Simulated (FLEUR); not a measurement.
# Fe3Ge: which magnetic order is lowest, part 2 of 3

Aim: find out whether Fe3Ge carries moments, and which collinear order costs least.

FLEUR MaX-R8.1; PBE; all-electron FLAPW, Dirac cores, scalar-relativistic bands.

So far, largest spin moment in the muffin-tin sphere (μB): step 2 (start 1: ferro +++) 2.27.

## (3) Start 2: antiferro q=(0,1/2,1/2) +-+-+-

Another pattern of signs weighs the neighbour shells otherwise.

The cell is doubled to 8 atoms to hold this order. The mesh is halved along the doubled vector, so that both cells sample the same points. The k list default-1 (kpts.xml, not shown) is a Γ-centred 8×4×8 mesh.

inp.xml reads:

```
<?xml version="1.0" encoding="UTF-8" standalone="no"?>
<fleurInput fleurInputVersion="0.39">
   <comment>
      Fe3Ge
   </comment>
   <calculationSetup>
      <cutoffs Kmax="3.6" Gmax="10.8" GmaxXC="10.8" numbands="0"/>
      <scfLoop itmax="90" minDistance="0.00002" maxIterBroyd="15" imix="Anderson" alpha="0.05" precondParam="0.0" spinf="2.0" sdNocoIR="T"/>
      <coreElectrons ctail="T" frcor="F" kcrel="0" coretail_lmax="0"/>
      <xcFunctional name="pbe" relativisticCorrections="F"/>
      <magnetism jspins="2"/>
      <soc l_soc="F" theta="0.0" phi="0.0" spav="F"/>
      <expertModes spex="0" secvar="F"/>
      <geometryOptimization l_f="F" forcealpha="1.0" forcemix="BFGS" epsdisp="0.00001" epsforce="0.00001"/>
      <ldaU l_linMix="F" mixParam="0.05" spinf="1.0"/>
   </calculationSetup>
   <cell>
      <bzIntegration valenceElectrons="124.0" mode="hist" fermiSmearingEnergy="0.00183747">
         <kPointListSelection listName="default-1"/>
         <xi:include xmlns:xi="http://www.w3.org/2001/XInclude" href="kpts.xml"> </xi:include>
      </bzIntegration>
      <xi:include xmlns:xi="http://www.w3.org/2001/XInclude" href="sym.xml"> </xi:include>
      <bulkLattice scale="1.0">
         <bravaisMatrix>
            <row-1>    6.9173434617558840     0.0000000000000000     0.0000000000000000</row-1>
            <row-2>    0.0000000000000000    13.8346869235117680     0.0000000000000000</row-2>
            <row-3>    0.0000000000000000     6.9173434617558840     6.9173434617558840</row-3>
         </bravaisMatrix>
      </bulkLattice>
   </cell>
   <atomSpecies>
      <species name="Iron (Fe) 2.800" element="Fe" atomicNumber="26">
         <mtSphere radius="2.38" gridPoints="787" logIncrement="0.016"/>
         <atomicCutoffs lmax="8" lnonsphr="6"/>
         <electronConfig flipSpins="F">
            <coreConfig>(1s1/2) (2s1/2) (2p1/2) (2p3/2)</coreConfig>
            <valenceConfig>(3s1/2) (3p1/2) (3p3/2) (4s1/2) (3d3/2) (3d5/2)</valenceConfig>
            <stateOccupation state="(3d3/2)" spinUp="1.4" spinDown="1.0"/>
            <stateOccupation state="(3d5/2)" spinUp="3.0" spinDown="0.6"/>
         </electronConfig>
         <energyParameters s="4" p="4" d="3" f="4"/>
         <lo type="SCLO" l="0" n="3" eDeriv="0"/>
         <lo type="SCLO" l="1" n="3" eDeriv="0"/>
      </species>
      <species name="Iron (Fe) -2.800" element="Fe" atomicNumber="26">
         <mtSphere radius="2.38" gridPoints="787" logIncrement="0.016"/>
         <atomicCutoffs lmax="8" lnonsphr="6"/>
         <electronConfig flipSpins="F">
            <coreConfig>(1s1/2) (2s1/2) (2p1/2) (2p3/2)</coreConfig>
            <valenceConfig>(3s1/2) (3p1/2) (3p3/2) (4s1/2) (3d3/2) (3d5/2)</valenceConfig>
            <stateOccupation state="(3d3/2)" spinUp="1.0" spinDown="1.4"/>
            <stateOccupation state="(3d5/2)" spinUp="0.6" spinDown="3.0"/>
         </electronConfig>
         <energyParameters s="4" p="4" d="3" f="4"/>
         <lo type="SCLO" l="0" n="3" eDeriv="0"/>
         <lo type="SCLO" l="1" n="3" eDeriv="0"/>
      </species>
      <species name="Germanium (Ge)" element="Ge" atomicNumber="32">
         <mtSphere radius="2.38" gridPoints="787" logIncrement="0.016"/>
         <atomicCutoffs lmax="8" lnonsphr="6"/>
         <electronConfig flipSpins="F">
            <coreConfig>(1s1/2) (2s1/2) (2p1/2) (2p3/2) (3s1/2) (3p1/2) (3p3/2)</coreConfig>
            <valenceConfig>(4s1/2) (3d3/2) (3d5/2) (4p1/2) (4p3/2)</valenceConfig>
            <stateOccupation state="(4p1/2)" spinUp="0.333333" spinDown="0.333333"/>
            <stateOccupation state="(4p3/2)" spinUp="0.666667" spinDown="0.666667"/>
         </electronConfig>
         <energyParameters s="4" p="4" d="3" f="4"/>
      </species>
   </atomSpecies>
   <atomGroups>
      <atomGroup species="Iron (Fe) 2.800">
         <relPos label="                   1">.0000000000 .0000000000 1.000/2.000</relPos>
         <force calculate="T" relaxXYZ="TTT"/>
      </atomGroup>
      <atomGroup species="Iron (Fe) -2.800">
         <relPos label="                   2">.0000000000 1.000/2.000 1.000/2.000</relPos>
         <force calculate="T" relaxXYZ="TTT"/>
      </atomGroup>
      <atomGroup species="Iron (Fe) 2.800">
         <relPos label="                   3">1.000/2.000 1.000/4.000 .0000000000</relPos>
         <force calculate="T" relaxXYZ="TTT"/>
      </atomGroup>
      <atomGroup species="Iron (Fe) -2.800">
         <relPos label="                   4">1.000/2.000 -1.000/4.000 .0000000000</relPos>
         <force calculate="T" relaxXYZ="TTT"/>
      </atomGroup>
      <atomGroup species="Iron (Fe) 2.800">
         <relPos label="                   5">1.000/2.000 -1.000/4.000 1.000/2.000</relPos>
         <force calculate="T" relaxXYZ="TTT"/>
      </atomGroup>
      <atomGroup species="Iron (Fe) -2.800">
         <relPos label="                   6">1.000/2.000 1.000/4.000 1.000/2.000</relPos>
         <force calculate="T" relaxXYZ="TTT"/>
      </atomGroup>
      <atomGroup species="Germanium (Ge)">
         <relPos label="                   7">.0000000000 .0000000000 .0000000000</relPos>
         <force calculate="T" relaxXYZ="TTT"/>
      </atomGroup>
      <atomGroup species="Germanium (Ge)">
         <relPos label="                   8">.0000000000 1.000/2.000 .0000000000</relPos>
         <force calculate="T" relaxXYZ="TTT"/>
      </atomGroup>
   </atomGroups>
   <output dos="F" band="F" slice="F">
      <bandDOS minEnergy="-.5*Htr" maxEnergy="0.5*Htr" sigma="0.015" storeEVData="T"/>
      <plotting iplot="0" polar="F">
         <plot TwoD="T" vec1="  1.0  0.0  0.0" vec2="  0.0  1.0  0.0" vec3="  0.0  0.0  1.0" zero="  0.0  0.0  0.0" file="plot"/>
      </plotting>
      <moessbauerParams electricFieldGradient="F" isomerShift="F" coreHyperfine="F" valenceHyperfine="F"/>
   </output>
</fleurInput>
```

crystal.txt reads:

```
Fe3Ge
&input film=F cartesian=F /
3.66050052000  0.00000000000  0.00000000000
0.00000000000  7.32100104000  0.00000000000
0.00000000000  3.66050052000  3.66050052000
1.8897261246
1.0 1.0 1.0

8
26 0.00000000000  0.00000000000  0.50000000000 : 2.800
26 0.00000000000  0.50000000000  0.50000000000 : -2.800
26 0.50000000000  0.25000000000  0.00000000000 : 2.800
26 0.50000000000  0.75000000000  0.00000000000 : -2.800
26 0.50000000000  0.75000000000  0.50000000000 : 2.800
26 0.50000000000  0.25000000000  0.50000000000 : -2.800
32 0.00000000000  0.00000000000  0.00000000000
32 0.00000000000  0.50000000000  0.00000000000

&kpt div1=8 div2=4 div3=8 gamma=T /
```

On the command line:

```sh
$ OMP_NUM_THREADS=1 inpgen -f crystal.txt > inpgen.log  # inp.xml is then edited as shown
$ OMP_NUM_THREADS=1 mpirun -n 4 fleur_MPI > fleur.log
```

What it wrote:

```text
[banner, memory and clock lines left out]
Welcome to FLEUR        (www.flapw.de)
      MaX-Release 8.1          (www.max-centre.eu)

 ========== k-point set info ==========
 Selected k-point list: default-1
 k-point list type: mesh
 0 x 0 x 0
 Number of k points: 92

 [... set-up left out ...]
 Iteration:     1   Distance:      12.44638519 me/bohr^3
 Iteration:     2   Distance:      11.90461046 me/bohr^3
 Iteration:     3   Distance:       8.60564434 me/bohr^3
 Iteration:     4   Distance:       6.13723951 me/bohr^3
 Iteration:     5   Distance:       3.46893019 me/bohr^3
 Iteration:     6   Distance:       2.54708387 me/bohr^3
 Iteration:     7   Distance:       1.47517762 me/bohr^3
 Iteration:     8   Distance:       1.22960008 me/bohr^3
[... lines left out ...]
 Iteration:    23   Distance:       0.00842047 me/bohr^3
 Iteration:    24   Distance:       0.00592911 me/bohr^3
 Iteration:    25   Distance:       0.00388822 me/bohr^3
 Iteration:    26   Distance:       0.00245654 me/bohr^3
 Iteration:    27   Distance:       0.00086781 me/bohr^3
 Iteration:    28   Distance:       0.00065745 me/bohr^3

--- out.xml (last complete iteration) ---
<iteration numberForCurrentRun="   28" overallNumber="   28">
         [... left out ...]
         <bandgap value="0.0000070624" units="eV"/>
         <sumValenceSingleParticleEnergies value="-86.5349996092" units="Htr"/>
         <FermiEnergy value="0.3778003833" units="Htr"/>
         [... left out ...]
         <magneticMomentsInMTSpheres units="muBohr">
            <globalMagMoment atomType="1" vec="0.00000   0.00000   2.18317"/>
            <globalMagMoment atomType="2" vec="0.00000   0.00000  -2.18317"/>
            <globalMagMoment atomType="3" vec="0.00000   0.00000   2.10670"/>
            <globalMagMoment atomType="4" vec="0.00000   0.00000  -2.10670"/>
            <globalMagMoment atomType="5" vec="0.00000   0.00000   2.10672"/>
            <globalMagMoment atomType="6" vec="0.00000   0.00000  -2.10671"/>
            <globalMagMoment atomType="7" vec="0.00000   0.00000  -0.00437"/>
            <globalMagMoment atomType="8" vec="0.00000   0.00000   0.00437"/>
         </magneticMomentsInMTSpheres>
         [... left out ...]
         <totalEnergy value="   -11834.9678227870" units="Htr">
            <sumOfEigenvalues value="    -6816.9167642058">
               <coreElectrons value="-6730.3817645966"/>
               <valenceElectrons value="-86.5349996092"/>
            </sumOfEigenvalues>
         [... left out ...]
            <freeEnergy value="-11834.9705030283"/>
            <extrapolationTo0K value="-11834.9691629077"/>
         </totalEnergy>
         <densityConvergence units="me/bohr^3">
            <chargeDensity spin="1" distance="0.0004443055"/>
            <chargeDensity spin="2" distance="0.0004292815"/>
            <overallChargeDensity distance="0.0005754444"/>
            <spinDensity distance="0.0006574525"/>
         </densityConvergence>
      </iteration>
```

The job ended after 5.5 min (4 MPI ranks of Intel Xeon 6975P-C (Granite Rapids), shared host; peak memory 0.86 GiB).

The run was cut off at its time limit.

After 28 cycles the density distance stands at 6.6e-4 me/bohr³, still falling.

## (4) Start 3: antiferro q=(0,0,1/2) +-+--+

Reversing part of the moments tests the sign of the couplings between them.

This order needs a doubled cell of 8 atoms. The mesh is halved along the doubled vector, so that both cells sample the same points. The k list default-1 (kpts.xml, not shown) is a Γ-centred 8×8×4 mesh.

Edit inp.xml of step 3 so:

```diff
@@ -25,4 +25,4 @@
             <row-1>    6.9173434617558840     0.0000000000000000     0.0000000000000000</row-1>
-            <row-2>    0.0000000000000000    13.8346869235117680     0.0000000000000000</row-2>
-            <row-3>    0.0000000000000000     6.9173434617558840     6.9173434617558840</row-3>
+            <row-2>    0.0000000000000000     6.9173434617558840     0.0000000000000000</row-2>
+            <row-3>    0.0000000000000000     0.0000000000000000    13.8346869235117680</row-3>
          </bravaisMatrix>
@@ -71,3 +71,4 @@
       <atomGroup species="Iron (Fe) 2.800">
-         <relPos label="                   1">.0000000000 .0000000000 1.000/2.000</relPos>
+         <relPos label="                   1">.0000000000 1.000/2.000 1.000/4.000</relPos>
+         <relPos label="                   6">1.000/2.000 .0000000000 -1.000/4.000</relPos>
          <force calculate="T" relaxXYZ="TTT"/>
@@ -75,3 +76,4 @@
       <atomGroup species="Iron (Fe) -2.800">
-         <relPos label="                   2">.0000000000 1.000/2.000 1.000/2.000</relPos>
+         <relPos label="                   2">.0000000000 1.000/2.000 -1.000/4.000</relPos>
+         <relPos label="                   5">1.000/2.000 .0000000000 1.000/4.000</relPos>
          <force calculate="T" relaxXYZ="TTT"/>
@@ -79,3 +81,3 @@
       <atomGroup species="Iron (Fe) 2.800">
-         <relPos label="                   3">1.000/2.000 1.000/4.000 .0000000000</relPos>
+         <relPos label="                   3">1.000/2.000 1.000/2.000 .0000000000</relPos>
          <force calculate="T" relaxXYZ="TTT"/>
@@ -83,11 +85,3 @@
       <atomGroup species="Iron (Fe) -2.800">
-         <relPos label="                   4">1.000/2.000 -1.000/4.000 .0000000000</relPos>
-         <force calculate="T" relaxXYZ="TTT"/>
-      </atomGroup>
-      <atomGroup species="Iron (Fe) 2.800">
-         <relPos label="                   5">1.000/2.000 -1.000/4.000 1.000/2.000</relPos>
-         <force calculate="T" relaxXYZ="TTT"/>
-      </atomGroup>
-      <atomGroup species="Iron (Fe) -2.800">
-         <relPos label="                   6">1.000/2.000 1.000/4.000 1.000/2.000</relPos>
+         <relPos label="                   4">1.000/2.000 1.000/2.000 1.000/2.000</relPos>
          <force calculate="T" relaxXYZ="TTT"/>
@@ -99,3 +93,3 @@
       <atomGroup species="Germanium (Ge)">
-         <relPos label="                   8">.0000000000 1.000/2.000 .0000000000</relPos>
+         <relPos label="                   8">.0000000000 .0000000000 1.000/2.000</relPos>
          <force calculate="T" relaxXYZ="TTT"/>
```

crystal.txt reads:

```
Fe3Ge
&input film=F cartesian=F /
3.66050052000  0.00000000000  0.00000000000
0.00000000000  3.66050052000  0.00000000000
0.00000000000  0.00000000000  7.32100104000
1.8897261246
1.0 1.0 1.0

8
26 0.00000000000  0.50000000000  0.25000000000 : 2.800
26 0.00000000000  0.50000000000  0.75000000000 : -2.800
26 0.50000000000  0.50000000000  0.00000000000 : 2.800
26 0.50000000000  0.50000000000  0.50000000000 : -2.800
26 0.50000000000  0.00000000000  0.25000000000 : -2.800
26 0.50000000000  0.00000000000  0.75000000000 : 2.800
32 0.00000000000  0.00000000000  0.00000000000
32 0.00000000000  0.00000000000  0.50000000000

&kpt div1=8 div2=8 div3=4 gamma=T /
```

What it wrote:

```text
[banner, memory and clock lines left out]
Welcome to FLEUR        (www.flapw.de)
      MaX-Release 8.1          (www.max-centre.eu)

 ========== k-point set info ==========
 Selected k-point list: default-1
 k-point list type: mesh
 0 x 0 x 0
 Number of k points: 48

 [... set-up left out ...]
 Iteration:     1   Distance:      13.63473794 me/bohr^3
 Iteration:     2   Distance:      13.02570444 me/bohr^3
 Iteration:     3   Distance:      10.15595779 me/bohr^3
 Iteration:     4   Distance:       6.72470584 me/bohr^3
 Iteration:     5   Distance:       3.74618186 me/bohr^3
[...]
<sumOfEigenvalues value="    -6816.9234864076">
               <coreElectrons value="-6730.4014950480"/>
               <valenceElectrons value="-86.5219913597"/>
            </sumOfEigenvalues>
         [... left out ...]
            <freeEnergy value="-11834.9584884632"/>
            <extrapolationTo0K value="-11834.9569350980"/>
         </totalEnergy>
         <densityConvergence units="me/bohr^3">
            <chargeDensity spin="1" distance="0.0000076409"/>
            <chargeDensity spin="2" distance="0.0000073304"/>
            <overallChargeDensity distance="0.0000074528"/>
            <spinDensity distance="0.0000129881"/>
         </densityConvergence>
      </iteration>
```

It took 3.2 min on 4 MPI ranks; peak memory 0.51 GiB; 13 min of CPU time.

Spin moment in the muffin-tin sphere by atom:

```tsv
atom	spin moment in the muffin-tin sphere (μB)
Fe1	2.03
Fe2	-2.03
Fe3	2.13
Fe4	-2.13
Fe5	-2.03
Fe6	2.03
Ge7	-0.02
Ge8	0.02
```

Numbers from this step:

```yaml
free_energy: -322045.6266 eV
program_s_band_gap_on_this_mesh_in_a_metal_only_a_level_spacing: 1.80e-9 eV
magnetization: 0 μB
final_state: antiferromagnetic
```

It lies 204 meV a seeded atom over the first start, and its largest moment is 2.13 μB against 2.27 μB.

## (5) Order 4, typed as antiferro q=(1/2,1/2,1/2) +-+-+-

An opposed order shows whether neighbours prefer unlike signs.

This order needs a doubled cell of 8 atoms. The mesh is halved along the doubled vector, so that both cells sample the same points. The k list default-1 (kpts.xml, not shown) is a Γ-centred 4×8×8 mesh.

Edit inp.xml of step 4 so:

```diff
@@ -24,5 +24,5 @@
          <bravaisMatrix>
-            <row-1>    6.9173434617558840     0.0000000000000000     0.0000000000000000</row-1>
-            <row-2>    0.0000000000000000     6.9173434617558840     0.0000000000000000</row-2>
-            <row-3>    0.0000000000000000     0.0000000000000000    13.8346869235117680</row-3>
+            <row-1>   13.8346869235117680     0.0000000000000000     0.0000000000000000</row-1>
+            <row-2>    6.9173434617558840     6.9173434617558840     0.0000000000000000</row-2>
+            <row-3>    6.9173434617558840     0.0000000000000000     6.9173434617558840</row-3>
          </bravaisMatrix>
@@ -71,4 +71,3 @@
       <atomGroup species="Iron (Fe) 2.800">
-         <relPos label="                   1">.0000000000 1.000/2.000 1.000/4.000</relPos>
-         <relPos label="                   6">1.000/2.000 .0000000000 -1.000/4.000</relPos>
+         <relPos label="                   1">1.000/2.000 1.000/2.000 1.000/2.000</relPos>
          <force calculate="T" relaxXYZ="TTT"/>
@@ -76,4 +75,3 @@
       <atomGroup species="Iron (Fe) -2.800">
-         <relPos label="                   2">.0000000000 1.000/2.000 -1.000/4.000</relPos>
-         <relPos label="                   5">1.000/2.000 .0000000000 1.000/4.000</relPos>
+         <relPos label="                   2">.0000000000 1.000/2.000 1.000/2.000</relPos>
          <force calculate="T" relaxXYZ="TTT"/>
@@ -81,3 +79,4 @@
       <atomGroup species="Iron (Fe) 2.800">
-         <relPos label="                   3">1.000/2.000 1.000/2.000 .0000000000</relPos>
+         <relPos label="                   3">.0000000000 1.000/2.000 .0000000000</relPos>
+         <relPos label="                   5">.0000000000 .0000000000 1.000/2.000</relPos>
          <force calculate="T" relaxXYZ="TTT"/>
@@ -85,3 +84,4 @@
       <atomGroup species="Iron (Fe) -2.800">
-         <relPos label="                   4">1.000/2.000 1.000/2.000 1.000/2.000</relPos>
+         <relPos label="                   4">1.000/2.000 1.000/2.000 .0000000000</relPos>
+         <relPos label="                   6">1.000/2.000 .0000000000 1.000/2.000</relPos>
          <force calculate="T" relaxXYZ="TTT"/>
@@ -93,3 +93,3 @@
       <atomGroup species="Germanium (Ge)">
-         <relPos label="                   8">.0000000000 .0000000000 1.000/2.000</relPos>
+         <relPos label="                   8">1.000/2.000 .0000000000 .0000000000</relPos>
          <force calculate="T" relaxXYZ="TTT"/>
```

crystal.txt reads:

```
Fe3Ge
&input film=F cartesian=F /
7.32100104000  0.00000000000  0.00000000000
3.66050052000  3.66050052000  0.00000000000
3.66050052000  0.00000000000  3.66050052000
1.8897261246
1.0 1.0 1.0

8
26 0.50000000000  0.50000000000  0.50000000000 : 2.800
26 0.00000000000  0.50000000000  0.50000000000 : -2.800
26 0.00000000000  0.50000000000  0.00000000000 : 2.800
26 0.50000000000  0.50000000000  0.00000000000 : -2.800
26 0.00000000000  0.00000000000  0.50000000000 : 2.800
26 0.50000000000  0.00000000000  0.50000000000 : -2.800
32 0.00000000000  0.00000000000  0.00000000000
32 0.50000000000  0.00000000000  0.00000000000

&kpt div1=4 div2=8 div3=8 gamma=T /
```

What it wrote:

```text
[banner, memory and clock lines left out]
Welcome to FLEUR        (www.flapw.de)
      MaX-Release 8.1          (www.max-centre.eu)

 ========== k-point set info ==========
 Selected k-point list: default-1
 k-point list type: mesh
 0 x 0 x 0
 Number of k points: 80

 [... set-up left out ...]
 Iteration:     1   Distance:      13.25656124 me/bohr^3
 Iteration:     2   Distance:      12.71331418 me/bohr^3
 Iteration:     3   Distance:       7.13078939 me/bohr^3
 Iteration:     4   Distance:       4.36556940 me/bohr^3
 Iteration:     5   Distance:       3.34020591 me/bohr^3
[...]
<sumOfEigenvalues value="    -6816.9902656617">
               <coreElectrons value="-6730.4138493029"/>
               <valenceElectrons value="-86.5764163588"/>
            </sumOfEigenvalues>
         [... left out ...]
            <freeEnergy value="-11834.9718773003"/>
            <extrapolationTo0K value="-11834.9707187605"/>
         </totalEnergy>
         <densityConvergence units="me/bohr^3">
            <chargeDensity spin="1" distance="0.0000081545"/>
            <chargeDensity spin="2" distance="0.0000081527"/>
            <overallChargeDensity distance="0.0000099887"/>
            <spinDensity distance="0.0000128900"/>
         </densityConvergence>
      </iteration>
```

The job ended after 4 min (4 MPI ranks; peak memory 0.61 GiB).

Numbers from this step:

```
free energy                                                       : -322045.9910 eV
program's band gap on this mesh (in a metal only a level spacing) : 0.002655 eV
magnetization                                                     : 0 μB
final state                                                       : antiferromagnetic
largest moment                                                    : 2.099 μB
```

It lies 143 meV a seeded atom over the first start, and its largest moment is 2.10 μB against 2.27 μB.

(Continued in part 3 of 3.)

[Logs and program files are shortened in this print: banners, set-up blocks, solver, clock and traceback lines can be left out without a mark of their own.]

[Logs are printed without paths, hosts, clocks, repeated set-up lines and the standing remarks that a program may print on its own settings, such as how far it seeks lower states.]

[Hosts, paths, dates, database ids (printed as entryN), source tags and the programs' standing remarks are cut or masked in the printed files.]

[Where a cell is said to come from a database of computed structures, the database is the Materials Project.]
